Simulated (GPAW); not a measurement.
# Ni3S2 (R3m): the S K absorption edge

What does one-electron theory with a core hole give for the S K edge of Ni3S2 (R3m)?

Main program and level: GPAW 26.7.0; X-ray absorption from dipole matrix elements to empty bands, plane-wave PAW LDA.

### Step 1. Starting point

The structure is trigonal, space group R3m (No. 160). Conventional cell: a = 3.394 Å, b = 3.394 Å, c = 20.721 Å, α = 90.00°, β = 90.00°, γ = 120.00°. Ni has 4 S at 2.16 to 2.65 Å and 3 Ni at 2.46 Å nearest. Ni has 4 S at 2.15 to 2.30 Å and 1 Ni at 2.37 Å nearest. Nearest to Ni lie 3 S at 2.28 Å and 1 Ni at 2.37 Å. S has 4 Ni at 2.15 to 2.16 Å nearest. S has 7 Ni at 2.28 to 2.65 Å nearest. Farther neighbours and most contacts between anions are not listed.

### Step 2. The field without a hole

The ground state comes first: it tells whether the system has a gap, which decides how the excited electron is treated.

scf.py

```python
import numpy as np
from ase import Atoms
from ase.parallel import parprint, paropen
from gpaw import GPAW, PW, FermiDirac, Mixer, MixerDif, setup_paths
from gpaw.test import gen
setup_paths.insert(0, '.')
gen('S', name='nch1s', xcname='LDA', corehole=(1, 0, 0), write_xml=True)
from gpaw.mpi import world
world.barrier()

atoms = Atoms('Ni3S2',
    cell=[[1.69719969, 0.9798787, 6.90711611],
     [-1.69719969, 0.9798787, 6.90711611],
     [0, -1.95975739, 6.90711611]],
    scaled_positions=[[0.489982, 0.489982, 0.489982],
     [0.009231, 0.009231, 0.009231],
     [0.894915, 0.894915, 0.894915],
     [0.112832, 0.112832, 0.112832],
     [0.618041, 0.618041, 0.618041]],
    magmoms=[2.0, 2.0, 2.0, 0.0, 0.0],
    pbc=True)
atoms.calc = calc = GPAW(legacy_gpaw=True, mode=PW(430, force_complex_dtype=True), xc='LDA', setups={3: 'nch1s'},
    kpts={'size': (8, 8, 8), 'gamma': True}, occupations=FermiDirac(0.05),
    charge=0, mixer=MixerDif(0.05, 8, 50), maxiter=150,
    convergence={'density': 0.0001, 'eigenstates': 1e-6}, txt='scf.txt')
energy = atoms.get_potential_energy() + calc.get_reference_energy()
ef = calc.get_fermi_level()
out = dict(energy=energy, fermi=ef, forces=atoms.get_forces().tolist(), magmoms=atoms.get_magnetic_moments().tolist())
parprint(f'all-electron energy {energy:.4f} eV, Fermi level {ef:.4f} eV')
ev = np.array([[calc.get_eigenvalues(k, s) for k in range(len(calc.get_ibz_k_points()))] for s in range(calc.get_number_of_spins())])
out['homo'], out['lumo'], out['counts'] = ev[ev < ef].max(), ev[ev > ef].min(), sorted(set((ev < ef).sum((0, 2)).tolist()))
out['filled'] = (ev[:, 0] < ef).sum(1).tolist()
import json
with paropen('out.json', 'w') as f:
    json.dump(out, f)
```

Started as:

```sh
OMP_NUM_THREADS=1 mpirun -n 4 gpaw python scf.py
```

Numbers of over 12 decimals in the logs are rounded to 6 here.

What it wrote:

```text
Input parameters:
  convergence: {density: 0.0001,
                eigenstates: 1e-06}
  kpts: {gamma: True,
         size: (8, 8, 8)}
  maxiter: 150
  mixer: {backend: pulay,
          beta: 0.05,
          method: difference,
          nmaxold: 8,
          weight: 50}
  mode: {ecut: 430.0,
         force_complex_dtype: True,
         name: pw}
  occupations: {fixmagmom: False,
                name: fermi-dirac,
                width: 0.05}
  setups: {3: nch1s}

Initialize ...

[... PAW data sets ...]

Reference energy: -145550.955496  # eV

Spin-polarized calculation.
Initial magnetic moment: 6.000000

[... convergence settings ...]
Symmetries present (total): 2
  [... symmetry matrices ...]

512 k-points: 8 x 8 x 8 Monkhorst-Pack grid + [1/16,1/16,1/16]
150 k-points in the irreducible part of the Brillouin zone
       k-points in crystal coordinates                weights
   0:     0.00000000    0.00000000    0.00000000          1/512
   1:     0.00000000    0.00000000    0.12500000          2/512
   2:     0.00000000    0.00000000    0.25000000          2/512
   3:     0.00000000    0.00000000    0.37500000          2/512
   4:     0.00000000    0.00000000    0.50000000          1/512
   5:     0.12500000   -0.12500000    0.00000000          2/512
   6:     0.12500000   -0.12500000    0.12500000          4/512
   7:     0.12500000   -0.12500000    0.25000000          4/512
   8:     0.12500000   -0.12500000    0.37500000          4/512
   9:     0.12500000   -0.12500000    0.50000000          2/512
          ...
 149:     0.50000000    0.50000000    0.50000000          1/512

Wave functions: Plane wave expansion
  Cutoff energy: 430.000 eV
  Number of coefficients (min, max): 1371, 1412
  Pulay-stress correction: 0.000000 eV/Ang^3 (de/decut=0.000000)
  Using FFTW library
  Wavefunction extrapolation:
    Improved wavefunction reuse through dual PAW basis

Occupation numbers: Fermi-Dirac:
  width: 0.0500  # eV

Eigensolver
   Davidson(niter=2)

Densities:
  Coarse grid: 35*35*35 grid
  Fine grid: 70*70*70 grid
  Total Charge: 0.000000

Density mixing:
  Method: difference
  Backend: pulay
  Linear mixing parameter: 0.05
  old densities: 8
  Width of damping distribution: 1.1
  Damping of long wavelength oscillations: 50

[... Hamiltonian set-up ...]
Number of atoms: 5
Number of atomic orbitals: 44
Number of bands in calculation: 44
Number of valence electrons: 60
Bands to converge: occupied

... initialized

Initializing position-dependent things.

Density initialized from atomic densities
Creating initial wave functions:
  44 bands from LCAO basis set

       Ni

       S

       Ni

       S

       Ni

Atomic positions and initial magnetic moments

Positions:
   0 Ni     0.000000    0.000000   10.153088    ( 0.0000,  0.0000,  2.0000)
   1 Ni     0.000000    0.000000    0.191279    ( 0.0000,  0.0000,  2.0000)
   2 Ni     0.000000    0.000000   18.543845    ( 0.0000,  0.0000,  2.0000)
   3 S      0.000000    0.000000    2.338031    ( 0.0000,  0.0000,  0.0000)
   4 S      0.000000    0.000000   12.806643    ( 0.0000,  0.0000,  0.0000)

Unit cell:
           periodic     x           y           z      points  spacing
  1. axis:    yes    1.697200    0.979879    6.907116    35     0.0832
  2. axis:    yes   -1.697200    0.979879    6.907116    35     0.0832
  3. axis:    yes    0.000000   -1.959757    6.907116    35     0.0832

  Lengths:   7.179756   7.179756   7.179756
  Angles:   27.346769  27.346769  27.346769

Effective grid spacing dv^(1/3) = 0.1171

iter:   1   -35.538936                   +6.0030
iter:   2   -36.248507   -0.47  -1.41    +3.0904
iter:   3   -35.971099   -1.00  -1.47    +0.8201
iter:   4   -35.906418   -2.30  -1.68    +0.5291
iter:   5   -35.882777   -3.03  -1.72    +0.1544
iter:   6   -35.907624c  -2.31  -1.86    +0.1021
iter:   7   -35.879326c  -3.94  -2.17    +0.0375
iter:   8   -35.861760   -3.53  -2.24    +0.0369
iter:   9   -35.853554c  -3.90  -2.40    +0.0261
iter:  10   -35.846944c  -3.88  -2.60    +0.0034
iter:  11   -35.846933c  -4.95  -2.98    +0.0040
iter:  12   -35.846315c  -4.90  -3.05    +0.0031
iter:  13   -35.846147c  -5.18  -3.30    +0.0022
iter:  14   -35.846140c  -6.35c -3.71    -0.0001
iter:  15   -35.846145c  -5.98  -3.74    +0.0000
iter:  16   -35.846129c  -6.73c -4.16c   +0.0001

Converged after 16 iterations.

Dipole moment: (-0.000000, -0.000007, -15.873269) |e|*Ang

Total magnetic moment: (0.000000, 0.000000, 0.000075)
Local magnetic moments:
   0 Ni ( 0.000000,  0.000000, -0.000025)
   1 Ni ( 0.000000,  0.000000,  0.000079)
   2 Ni ( 0.000000,  0.000000,  0.000013)
   3 S  ( 0.000000,  0.000000,  0.000000)
   4 S  ( 0.000000,  0.000000,  0.000008)

Energy contributions relative to reference atoms: (reference = -145550.955496)

Kinetic:        +27.416845
Potential:      -19.050874
External:        +0.000000
XC:             -44.424120
Entropy (-ST):   -0.028320
Local:           +0.226179
SIC:             +0.000000
--------------------------
Free energy:    -35.860289
Extrapolated:   -35.846129

Spin contamination: 0.000034 electrons
Showing only first 2 kpts
                      Up                     Down
 Kpt  Band  Eigenvalues  Occupancy  Eigenvalues  Occupancy
  0    28      8.34689    0.00000      8.34692    0.00000
  0    29      8.36943    0.00000      8.36943    0.00000
  0    30      8.36944    0.00000      8.36945    0.00000
  0    31      9.07582    0.00000      9.07584    0.00000

  1    28      7.98117    0.00008      7.98118    0.00008
  1    29      8.16812    0.00000      8.16813    0.00000
  1    30      8.39020    0.00000      8.39022    0.00000
  1    31      8.78661    0.00000      8.78663    0.00000

Fermi level: 7.50846

No gap
No difference between direct/indirect transitions

Forces in eV/Ang:
  0 Ni    0.00000   -0.00001    0.10302
  1 Ni    0.00000   -0.00009   -0.21045
  2 Ni    0.00000   -0.00019    0.20760
  3 S     0.00000    0.00023   -0.00882
  4 S     0.00000    0.00005   -0.07157
Scalar-relativistic atomic LDA calculation for S (Sulfur, Z=16)
Core hole in 1s state (1s occupation: 2.0)
450 radial gridpoints.
|------------------------------------------------|
|------------------------------------------------|
[... the atom generator's iteration count ...]

Energy contributions:
-------------------------
Kinetic:     +398.923399
XC:           -24.210329
Potential:   -772.509196
-------------------------
Total:       -397.796126

state      eigenvalue         ekin         rmax
-----------------------------------------------
1s^2.0 :   -88.078630   121.519046        0.063
2s^2.0 :    -7.745453    18.438857        0.389
2p^6.0 :    -5.751715    17.606302        0.325
3s^2.0 :    -0.634959     2.788351        1.406
3p^4.0 :    -0.261139     1.948270        1.598
-----------------------------------------------
(units: Bohr and Hartree)

Generating PAW setup
Kinetic energy of the core from tauc = 386.637961197899
Cutoffs:
rc(s)=1.840
rc(p)=1.850
rc(d)=1.700
rc(vbar)=1.720
rc(comp)=1.430
rc(nct)=1.850

Kinetic energy of the core states: 385.553617
Charge: 0.0
Core electrons: 10.0
Valence electrons: 6.0
Pseudo-core charge: 0.059824
Shape function alpha=4.890
Pseudo-electron charge 6.430847
state    eigenvalue         norm
--------------------------------
3s(2) :    -0.634959     1.191395
*s    :     0.365041
3p(4) :    -0.261139     0.997058
*p    :     0.738861
*d    :     0.000000
--------------------------------

Diagonalizing with gridspacing h=0.050

state   all-electron     PAW
-------------------------------
3s:      -0.634959    -0.635587
3p:      -0.261139    -0.261554
*d:                    0.043150
*f:                    0.074695
-------------------------------
all-electron energy -145586.8016 eV, Fermi level 7.5085 eV
```

Elapsed: 4.4 min, on 4 MPI ranks of Intel Xeon Platinum 8375C at 2.90GHz (Ice Lake), shared host; peak memory 0.61 GiB; 18 min of CPU time.

The mesh shows no gap, so the system is treated as a metal and the core electron is put at the Fermi level (neutral cell).

### Step 3. Reference energy of the supercell

The photon energy needs a difference of total energies, so the cell and mesh of the coming hole run are first run without a hole.

scf.py

```python
import numpy as np
from ase import Atoms
from ase.parallel import parprint, paropen
from gpaw import GPAW, PW, FermiDirac, Mixer, MixerDif, setup_paths
from gpaw.test import gen
setup_paths.insert(0, '.')
gen('S', name='nch1s', xcname='LDA', corehole=(1, 0, 0), write_xml=True)
from gpaw.mpi import world
world.barrier()

atoms = Atoms('Ni9S6',
    cell=[[-5.09159906, -2.93963609, 0],
     [5.09159906, -2.93963609, 0],
     [1.69719969, 0.9798787, 6.90711611]],
    scaled_positions=[[0.489982, 0, 0.469946],
     [0.15664867, 0.33333333, 0.469946],
     [0.82331533, 0.66666667, 0.469946],
     [0.009231, 0, 0.027693],
     [0.67589767, 0.33333333, 0.027693],
     [0.34256433, 0.66666667, 0.027693],
     [0.894915, 0, 0.684745],
     [0.56158167, 0.33333333, 0.684745],
     [0.22824833, 0.66666667, 0.684745],
     [0.112832, 0, 0.338496],
     [0.77949867, 0.33333333, 0.338496],
     [0.44616533, 0.66666667, 0.338496],
     [0.618041, 0, 0.854123],
     [0.28470767, 0.33333333, 0.854123],
     [0.95137433, 0.66666667, 0.854123]],
    magmoms=[2.0, 2.0, 2.0, 2.0, 2.0, 2.0, 2.0, 2.0, 2.0, 0.0, 0.0, 0.0, 0.0, 0.0, 0.0],
    pbc=True)
atoms.calc = calc = GPAW(legacy_gpaw=True, mode=PW(430, force_complex_dtype=True), xc='LDA', setups={9: 'nch1s'},
    kpts={'size': (3, 3, 3), 'gamma': True}, occupations=FermiDirac(0.1),
    charge=0, mixer=MixerDif(0.05, 8, 50), maxiter=150,
    convergence={'density': 0.0001, 'eigenstates': 1e-6}, txt='scf.txt')
energy = atoms.get_potential_energy() + calc.get_reference_energy()
ef = calc.get_fermi_level()
out = dict(energy=energy, fermi=ef, forces=atoms.get_forces().tolist(), magmoms=atoms.get_magnetic_moments().tolist())
parprint(f'all-electron energy {energy:.4f} eV, Fermi level {ef:.4f} eV')
ev = np.array([[calc.get_eigenvalues(k, s) for k in range(len(calc.get_ibz_k_points()))] for s in range(calc.get_number_of_spins())])
out['homo'], out['lumo'], out['counts'] = ev[ev < ef].max(), ev[ev > ef].min(), sorted(set((ev < ef).sum((0, 2)).tolist()))
out['filled'] = (ev[:, 0] < ef).sum(1).tolist()
import json
with paropen('out.json', 'w') as f:
    json.dump(out, f)
```

What it wrote:

```text
Input parameters:
  convergence: {density: 0.0001,
                eigenstates: 1e-06}
  kpts: {gamma: True,
         size: (3, 3, 3)}
  maxiter: 150
  mixer: {backend: pulay,
          beta: 0.05,
          method: difference,
          nmaxold: 8,
          weight: 50}
  mode: {ecut: 430.0,
         force_complex_dtype: True,
         name: pw}
  occupations: {fixmagmom: False,
                name: fermi-dirac,
[...]
3s(2) :    -0.634959     1.191395
*s    :     0.365041
3p(4) :    -0.261139     0.997058
*p    :     0.738861
*d    :     0.000000
--------------------------------

Diagonalizing with gridspacing h=0.050

state   all-electron     PAW
-------------------------------
3s:      -0.634959    -0.635587
3p:      -0.261139    -0.261554
*d:                    0.043150
*f:                    0.074695
-------------------------------
all-electron energy -436760.3711 eV, Fermi level 7.5287 eV
[key lines of the parts left out:]
Converged after 16 iterations.
Dipole moment: (-7.682048, -4.435248, -7.634871) |e|*Ang
Free energy:   -107.709196
Fermi level: 7.52869
```

Wall time 1.8 min (4 MPI ranks); peak memory 0.55 GiB; 7.2 min of CPU time.

Reference energy: -436760.371 eV with the cores included.

[end of part 1 of 3]

[Banner, clock and machine lines of the logs are left out without a mark of their own.]

[Logs are printed without paths, hosts, clocks, repeated set-up lines and the standing remarks that a program may print on its own settings, such as how far it seeks lower states.]

[Hosts, paths, dates, database ids (printed as entryN), source tags and the programs' standing remarks are cut or masked in the printed files.]

[Lists of maxima count a maximum above −3 eV only where it reaches 4 % of the highest in the window and stands out from its surroundings by 2 % of it (1.5 % where it reaches 55 %); shoulders and weaker maxima are passed over, and of the rest the first, up to two pre-edge ones and the few strongest are named.]
